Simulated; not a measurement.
**Cost against accuracy in the optics of HgBr2 (model structure)**

Settings are changed, step by step, from a base run on HgBr2 (model structure). The cell was made here by substitution or stacking, whether or not such a phase is known.

Method: DFT, PBE, plane-wave PAW, default files, scalar-relativistic, independent-particle optical response without local fields.

## 1. Set-up

The cell holds 3 atoms: 1 Hg and 2 Br. Its edges and angles: a = 3.839 Å, b = 3.839 Å, c = 29.848 Å, α = 90.0°, β = 90.0°, γ = 60.0°. All Cd replaced by Hg in a single layer of CdBr2. Vacuum lies along c. The height across the vacuum is the one that the program set for its solve, not the one typed.

Structure file:

```cif
data_structure
_symmetry_space_group_name_H-M 'P 1'
_symmetry_Int_Tables_number 1
_cell_length_a 3.8389
_cell_length_b 3.8389
_cell_length_c 29.8483
_cell_angle_alpha 90.000
_cell_angle_beta 90.000
_cell_angle_gamma 60.000
_cell_volume 380.95
loop_
_atom_site_label
_atom_site_type_symbol
_atom_site_fract_x
_atom_site_fract_y
_atom_site_fract_z
_atom_site_occupancy
Hg1 Hg 0.66667 0.66667 0.32015 1
Br2 Br 0.00000 0.00000 0.37081 1
Br3 Br 0.33333 0.33333 0.26949 1
```

## 2. Relaxation

Spectra hang on bond lengths, so the cell is first brought to its minimum.

This step: DFT, PBE, plane-wave PAW, default files, scalar-relativistic, relaxation.

The input, input.yaml:

```yaml
crystal:
  lattice:
    - [3.83890625, 0.0, 0.0]
    - [1.91945313, 3.32459033, 0.0]
    - [0.0, 0.0, 19.11166667]
  atoms:
    - { symbol: Hg, position: [0.66666667, 0.66666667, 0.5] }
    - { symbol: Br, position: [0.0, 0.0, 0.57911793] }
    - { symbol: Br, position: [0.33333333, 0.33333333, 0.42088207] }
  periodic: [true, true, false]
kpoints:
  mp_grid: { grid: [8, 8, 1] }
scf:
  occupations: { method: fermi_dirac, width: 0.05 }
hamiltonian:
  xc: pbe
  pseudopotentials: { kind: paw }
output:
  forces: true
  stress: true
relax:
  f_tol: 0.02
  max_steps: 50
  cell: {}
```

Run with:

```
$ dft run input.yaml --threads 4 --pin off --max-ram 8192MiB --backend cpu --events-out ev --progress --plain --runs-dir out
```

Numbers of over 12 decimals in the logs are rounded to 6 here.

What it wrote:

```text
[...]
F+E_penalty+E_count = -19381.10205424 eV   max|allowed force component| = 1.338e-3 eV/Å   (the final SCF, on the basis selected at the relaxed cell)
  cell:  # Å, volume = 441.5316 Å³
    - [4.132908, -3.1078325601341565e-9, 0]
    - [2.066454, 3.579203, 0]
    - [0, 0, 29.848302]
  atoms:
    - { symbol: Hg, position: [0.666667, 0.666667, 0.320147] }
    - { symbol: Br, position: [8.189560909234565e-19, -4.0947804492839873e-19, 0.373270] }
    - { symbol: Br, position: [0.333333, 0.333333, 0.267023] }
[key lines of the parts left out:]
SCF converged after 6 iterations
Free energy (F): -19381.102054 eV
Fermi energy:    -5.940182 eV
P = ½ c Tr σ = 0.0192 N/m
```

The job ended after 8.5 s (4 threads of Intel Xeon Platinum 8259CL at 2.50GHz (Skylake/Cascade Lake), shared host; peak memory 0.76 GiB).

With the open boundary the program solves in a cell lengthened to 29.8 Å along the normal; volumes below are of that cell.

Relaxation path:

| step | energy less that of the first step (eV) | largest force component (eV/Å) | volume (Å³) |
| --- | --- | --- | --- |
| 1 | 0.0000 | 1.5540 | 380.95 |
| 2 | -0.3946 | 0.0291 | 392.17 |
| 3 | -0.4695 | 0.0059 | 413.86 |
| 4 | -0.5002 | 0.0033 | 438.38 |
| 5 | -0.5005 | 0.0015 | 441.53 |
| 6* | -0.5020 | 0.0013 | 441.53 |

Relaxation steps marked * repeat the geometry before them on a plane-wave basis chosen anew for their cell, so energy and pressure can jump there.

The run keeps the 12 symmetry operations that it works with, so distortions that break them were not tested.

| cell as run | before | after | change |
| --- | --- | --- | --- |
| a (Å) | 3.839 | 4.133 | +7.7 % |
| b (Å) | 3.839 | 4.133 | +7.7 % |

The atoms that moved most (Å, along periodic axes as changes of fractional coordinates times the final cell, across vacuum about the mean position):

| atom | dx | dy | dz | length |
| --- | --- | --- | --- | --- |
| Br3 | 0.000 | 0.000 | -0.074 | 0.074 |
| Br2 | 0.000 | 0.000 | 0.074 | 0.074 |

The relaxed structure:

```
Hg Br
1.0
     4.13291    0.00000    0.00000
     2.06645    3.57920    0.00000
     0.00000    0.00000   29.84830
Hg Br
1 2
Direct
  0.66667 0.66667 0.32015
  0.00000 0.00000 0.37327
  0.33333 0.33333 0.26702
```

The relaxation ends with a largest force component of 0.0013 eV/Å.

## 3. Spectrum

With the density converged, the vertical transitions are summed over the zone.

This step: DFT, PBE, plane-wave PAW, default files, scalar-relativistic, independent-particle optical response without local fields.

The input, input.yaml:

```yaml
crystal:
  lattice:
    - [4.1329080351, -3.1e-09, 0.0]
    - [2.0664540202, 3.5792033483, 0.0]
    - [0.0, 0.0, 18.17]
  atoms:
    - { symbol: Hg, position: [0.6666666667, 0.6666666667, 0.5] }
    - { symbol: Br, position: [0.0, 0.0, 0.5872673106] }
    - { symbol: Br, position: [0.3333333333, 0.3333333333, 0.4127326894] }
kpoints:
  mp_grid: { grid: [8, 8, 1] }
scf:
  occupations: { method: fixed }
hamiltonian:
  xc: pbe
  pseudopotentials: { kind: paw }
output:
  optics:
    e_range: [0, 15]
    de: 0.05
    sigma: 0.1
    nscf_kmesh: { grid: [15, 15, 1] }
    bands: { spectra_wanted_up_to: 15 }
```

What it wrote:

```text
[...]
Crystal: 3 atoms, lattice volume = 268.780 Å³
Basis set: ecut = 420 eV, 5209 PW (Γ)
Bands: 21, of which v1, the nominal top of the filled ones, is band 17 counted from 1 (16 counted from 0)
[...]
k-points: 10 of 64
[...]
SCF 1 converged in 9 iterations: F = -19381.102318 eV  dr2 = 4.91e-13
[...]
SCF converged after 9 iterations
Free energy (F): -19381.102318 eV
[...]
Fermi energy:    -3.160463 eV
[...]
(head of the table of spectra)
# eps_inf(xx yy zz) = 2.678145 2.678145 2.443593
# eps_inf_bands = all
# eps_inf_summed_bands(xx yy zz) = 2.633034 2.633034 2.398429
# eps_inf_completed(xx yy zz) = 2.678145 2.678145 2.443593
# k_sum = mesh_cells
# eps2_relative_error = 0.0008
# eps_inf_relative_error = 0.0040
# f_sum_n_eff(xx yy zz) = 19.390229 19.390229 19.369618 of n_electrons = 34.000000
# f_sum_n_eff_momentum_only(xx yy zz) = 16.632522 16.632522 16.654128
# n_bands = 65
# n_bands_set_by = photon_energy
# valid_up_to_ev = 20.616254
# evaluated_top_ev = 136.600000
# all_electron_strengths = true
# band_completion = completed
# lanczos_steps = 8
# wanted_up_to_ev = 15.000000
# change_inside_cells = 0.0006 (estimated)
```

The job ended after 20 s (4 threads; peak memory 1.4 GiB; 77 s of CPU time).

Numbers from this step:

| Item | Value |
| --- | --- |
| static polarisability along x | 2.426 Å |
| onset (0.5 % absorbance, or the direct gap if higher) | 2.654 eV |
| strongest absorbance peak | 6.019 eV |
| peak absorbance | 18.37 % |
| least direct gap on the mesh | 2.045 eV |
| bands summed | 65 |
| spectra valid up to | 20.62 eV |
| program's estimate of the k-sum error in Im epsilon | 0.08 % |
| electrons in the f-sum | 19.39 |

The absorbance of the free sheet, E ∥ x or y has structure finer than the step of the table below, so its rows give means over 0.5 eV, whole bins alone (the curve runs from 0 to 15 eV). Peaks (eV: height): 3.90: 17.6, 6.00: 18.1, 8.10: 12.6, 10.15: 14.9, 12.05: 8.93.

The absorbance of the free sheet, E ∥ x or y by photon energy; means over each step:

| photon energy (eV) | absorbance of the free sheet, E ∥ x or y (%) |
| --- | --- |
| 1.5 | 0 |
| 2.0 | 0.0151 |
| 2.5 | 0.337 |
| 3.0 | 3.98 |
| 3.5 | 4.64 |
| 4.0 | 12.8 |
| 4.5 | 7.06 |
| 5.0 | 6.00 |
| 5.5 | 2.55 |
| 6.0 | 11.5 |
| 6.5 | 6.90 |
| 7.0 | 4.95 |
| 7.5 | 7.30 |
| 8.0 | 11.3 |
| 8.5 | 11.0 |
| 9.0 | 6.46 |
| 9.5 | 6.92 |
| 10.0 | 10.9 |
| 10.5 | 9.28 |
| 11.0 | 7.59 |
| 11.5 | 6.39 |
| 12.0 | 7.90 |
| 12.5 | 6.63 |
| 13.0 | 6.46 |
| 13.5 | 6.48 |
| 14.0 | 5.30 |
| 14.5 | 5.11 |

## 4. Sum at the mesh points, 13×13×1

Without k·p interpolation the sum runs over the mesh points alone, as most programs do it; it is cheaper and noisier.

input.yaml: that of step 3 with these lines changed.

```diff
@@ -21,3 +21,4 @@
     sigma: 0.1
-    nscf_kmesh: { grid: [15, 15, 1] }
+    nscf_kmesh: { grid: [13, 13, 1] }
+    kdotp_interpolation: "off"
     bands: { spectra_wanted_up_to: 15 }
```

What it wrote:

```text
[...]
Crystal: 3 atoms, lattice volume = 268.780 Å³
Basis set: ecut = 420 eV, 5209 PW (Γ)
Bands: 21, of which v1, the nominal top of the filled ones, is band 17 counted from 1 (16 counted from 0)
[...]
k-points: 10 of 64
[...]
SCF 1 converged in 9 iterations: F = -19381.102318 eV  dr2 = 4.91e-13
[...]
SCF converged after 9 iterations
Free energy (F): -19381.102318 eV
[...]
Fermi energy:    -3.160463 eV
[...]
(head of the table of spectra)
# eps_inf(xx yy zz) = 2.678050 2.678050 2.443509
# eps_inf_bands = all
# eps_inf_summed_bands(xx yy zz) = 2.632972 2.632972 2.398374
# eps_inf_completed(xx yy zz) = 2.678050 2.678050 2.443509
# k_sum = mesh_points (output.optics.kdotp_interpolation: off)
# eps_inf_relative_error = 0.0007
# f_sum_n_eff(xx yy zz) = 19.393735 19.393735 19.367158 of n_electrons = 34.000000
# f_sum_n_eff_momentum_only(xx yy zz) = 16.634492 16.634492 16.656945
# n_bands = 65
# n_bands_set_by = photon_energy
# valid_up_to_ev = 20.807381
# evaluated_top_ev = 136.300000
# all_electron_strengths = true
# band_completion = completed
# lanczos_steps = 8
# wanted_up_to_ev = 15.000000
```

Elapsed: 9.7 s, on 4 threads; peak memory 0.74 GiB; 34 s of CPU time.

This step gave:

| Property | Result |
| --- | --- |
| spectra valid up to | 20.81 eV |

The sum runs over mesh points 0.14 Å⁻¹ apart with no interpolation, so peaks are partly noise of the mesh and static values carry its error.

The absorbance of the free sheet has structure finer than the step of the table below, so its rows give means over 0.5 eV, whole bins alone (the curve runs from 0 to 15 eV). Peaks (eV: height): base run 3.90: 17.6, 6.00: 18.1, 8.10: 12.6, 10.15: 14.9, 12.05: 8.93; sum at the mesh points, 13×13×1 3.90: 16.0, 4.40: 10.6, 5.95: 13.5, 6.20: 21.4, 8.10: 13.0, 10.20: 15.6, 10.75: 10.3.

The runs together. Table of absorbance of the free sheet by photon energy; means over each step:

| photon energy (eV) | base run (%) | sum at the mesh points, 13×13×1 (%) |
| --- | --- | --- |
| 1.5 | 0 | 0 |
| 2.0 | 0.0151 | 0.0188 |
| 2.5 | 0.337 | 0.403 |
| 3.0 | 3.98 | 3.72 |
| 3.5 | 4.64 | 4.89 |
| 4.0 | 12.8 | 12.4 |
| 4.5 | 7.06 | 7.31 |
| 5.0 | 6.00 | 5.78 |
| 5.5 | 2.55 | 2.75 |
| 6.0 | 11.5 | 12.2 |
| 6.5 | 6.90 | 5.29 |
| 7.0 | 4.95 | 5.35 |
| 7.5 | 7.30 | 7.39 |
| 8.0 | 11.3 | 11.4 |
| 8.5 | 11.0 | 10.7 |
| 9.0 | 6.46 | 6.51 |
| 9.5 | 6.92 | 6.98 |
| 10.0 | 10.9 | 11.1 |
| 10.5 | 9.28 | 9.21 |
| 11.0 | 7.59 | 7.54 |
| 11.5 | 6.39 | 6.23 |
| 12.0 | 7.90 | 8.12 |
| 12.5 | 6.63 | 6.54 |
| 13.0 | 6.46 | 6.41 |
| 13.5 | 6.48 | 6.64 |
| 14.0 | 5.30 | 5.11 |
| 14.5 | 5.11 | 5.22 |

The static polarisability stays at 2.43 Å and the least direct gap stays at 2.04 eV, in 47 % of the base run's time.

## 5. Spin-orbit coupling

Spin-orbit coupling splits p, d and f bands, most on heavy atoms, and doubles the states to solve for.

This step: DFT, PBE, plane-wave PAW, default files, with spin-orbit coupling, independent-particle optical response without local fields.

input.yaml, the sections that differ from step 4:

```yaml
hamiltonian:
  xc: pbe
  pseudopotentials: { kind: paw_fr }
magnetization:
  noncollinear: true
  spin_orbit: true
output:
  optics:
    e_range: [0, 15]
    de: 0.05
    sigma: 0.1
    nscf_kmesh: { grid: [15, 15, 1] }
    bands: { spectra_wanted_up_to: 15 }
# crystal, kpoints, scf: as in step 4
```

What it wrote:

```text
[...]
Crystal: 3 atoms, lattice volume = 268.780 Å³
Basis set: ecut = 420 eV, 5209 PW (Γ)
Bands: 42, of which v1, the nominal top of the filled ones, is band 34 counted from 1 (33 counted from 0)
[...]
k-points: 10 of 64
[...]
SCF 1 converged in 10 iterations: F = -19422.423117 eV  dr2 = 3.62e-12
[...]
SCF converged after 10 iterations
Magnetization: |M| = 0.0000 μB,  M = (+0.0000, +0.0000, +0.0000) μB
[...]
Free energy (F): -19422.423117 eV
[...]
Fermi energy:    -3.021464 eV
[...]
(head of the table of spectra)
# eps_inf(xx yy zz) = 2.697864 2.697864 2.451289
# eps_inf_bands = all
# eps_inf_summed_bands(xx yy zz) = 2.652608 2.652608 2.405975
# eps_inf_completed(xx yy zz) = 2.697864 2.697864 2.451289
# k_sum = mesh_cells
# eps2_relative_error = 0.0007
# eps_inf_relative_error = 0.0040
# f_sum_n_eff(xx yy zz) = 19.385224 19.385224 19.364145 of n_electrons = 34.000000
# f_sum_n_eff_momentum_only(xx yy zz) = 16.674608 16.674608 16.696306
# n_bands = 130
# n_bands_set_by = photon_energy
# valid_up_to_ev = 20.510077
# evaluated_top_ev = 136.300000
# all_electron_strengths = true
# band_completion = completed
# lanczos_steps = 8
# wanted_up_to_ev = 15.000000
# change_inside_cells = 0.0006 (estimated)
```

It took 2.5 min on 4 threads; peak memory 2.4 GiB; 9.6 min of CPU time.

Read-outs, printed or worked out from the files:

```
static polarisability along x                         : 2.455 Å
onset (0.5 % absorbance, or the direct gap if higher) : 2.505 eV
strongest absorbance peak                             : 5.825 eV
peak absorbance                                       : 16.67 %
least direct gap on the mesh                          : 1.928 eV
bands summed                                          : 130
spectra valid up to                                   : 20.51 eV
program's estimate of the k-sum error in Im epsilon   : 0.07 %
```

The absorbance of the free sheet has structure finer than the step of the table below, so its rows give means over 0.5 eV, whole bins alone (the curve runs from 0 to 15 eV). Peaks (eV: height): base run 3.90: 17.6, 6.00: 18.1, 8.10: 12.6, 10.15: 14.9, 12.05: 8.93; spin-orbit coupling 3.75: 12.4, 4.15: 13.2, 5.00: 9.00, 5.80: 16.3, 7.70: 11.9, 8.55: 11.8, 10.10: 14.2.

The runs together. Table of absorbance of the free sheet by photon energy; means over each step:

| photon energy (eV) | base run (%) | spin-orbit coupling (%) |
| --- | --- | --- |
| 1.5 | 0 | 0 |
| 2.0 | 0.0151 | 0.0197 |
| 2.5 | 0.337 | 0.939 |
| 3.0 | 3.98 | 3.62 |
| 3.5 | 4.64 | 5.90 |
| 4.0 | 12.8 | 10.5 |
| 4.5 | 7.06 | 7.89 |
| 5.0 | 6.00 | 6.78 |
| 5.5 | 2.55 | 4.30 |
| 6.0 | 11.5 | 11.5 |
| 6.5 | 6.90 | 6.02 |
| 7.0 | 4.95 | 5.58 |
| 7.5 | 7.30 | 8.12 |
| 8.0 | 11.3 | 7.71 |
| 8.5 | 11.0 | 10.6 |
| 9.0 | 6.46 | 6.89 |
| 9.5 | 6.92 | 7.92 |
| 10.0 | 10.9 | 10.9 |
| 10.5 | 9.28 | 9.66 |
| 11.0 | 7.59 | 7.33 |
| 11.5 | 6.39 | 6.59 |
| 12.0 | 7.90 | 8.09 |
| 12.5 | 6.63 | 6.64 |
| 13.0 | 6.46 | 5.65 |
| 13.5 | 6.48 | 6.14 |
| 14.0 | 5.30 | 5.31 |
| 14.5 | 5.11 | 5.37 |

The static polarisability goes from 2.43 to 2.45 Å, the least direct gap goes from 2.04 to 1.93 eV, the onset goes from 2.65 to 2.51 eV and the strongest peak goes from 6.02 to 5.82 eV, at 7.4 times the base run's time.

## 6. Cost and result

Times are for 4 threads of Intel Xeon Platinum 8259CL at 2.50GHz (Skylake/Cascade Lake), shared host. The series side by side:

| no. | run | least direct gap on the mesh (eV) | static polarisability along x (Å) | time | memory (GiB) |
| --- | --- | --- | --- | --- | --- |
| 1 | spectrum | 2.045 | 2.426 | 20 s | 1.4 |
| 2 | sum at the mesh points, 13×13×1 (k not converged) | 2.045 | 2.426 | 9.7 s | 0.74 |
| 3 | spin-orbit coupling | 1.928 | 2.455 | 2.5 min | 2.4 |

## 7. What came out

| Quantity | Value |
| --- | --- |
| static polarisability along x | 2.43 Å |
| onset (0.5 % absorbance, or the direct gap if higher) | 2.65 eV |
| strongest absorbance peak | 6.02 eV |
| peak absorbance | 18.4 % |

What this shows: The static polarisability moves most in “spin-orbit coupling” (+1 %). It changes by under 1 % in “sum at the mesh points, 13×13×1”. The absorbance passes 0.5 % only at 2.65 eV, 0.61 eV above the least direct gap: the lowest transitions are weak or forbidden for this polarisation, or few states take part. Across the runs of step 6 the least direct gap on the mesh runs from 1.93 eV (spin-orbit coupling) to 2.04 eV (spectrum), while the wall time spans a factor of 16. Excitons and phonon-assisted transitions are missing, and so are local fields; PBE gaps are as a rule too small, which pulls the onset down and the polarisability up, while the missing spin-orbit coupling works the other way with such heavy atoms. In the base run ε includes the program's bounded estimate of what the bands above those summed add. Spin-orbit coupling is left out of the base run although heavy atoms are present. In the base run the cell is 18.2 Å high, and the in-plane polarisability is (ε − 1) times that height over 4π; a run in another cell uses its own height.

[Logs are printed without paths, hosts, clocks, repeated set-up lines and the standing remarks that a program may print on its own settings, such as how far it seeks lower states.]

[Hosts, paths, dates, database ids (printed as entryN), source tags and the programs' standing remarks are cut or masked in the printed files.]
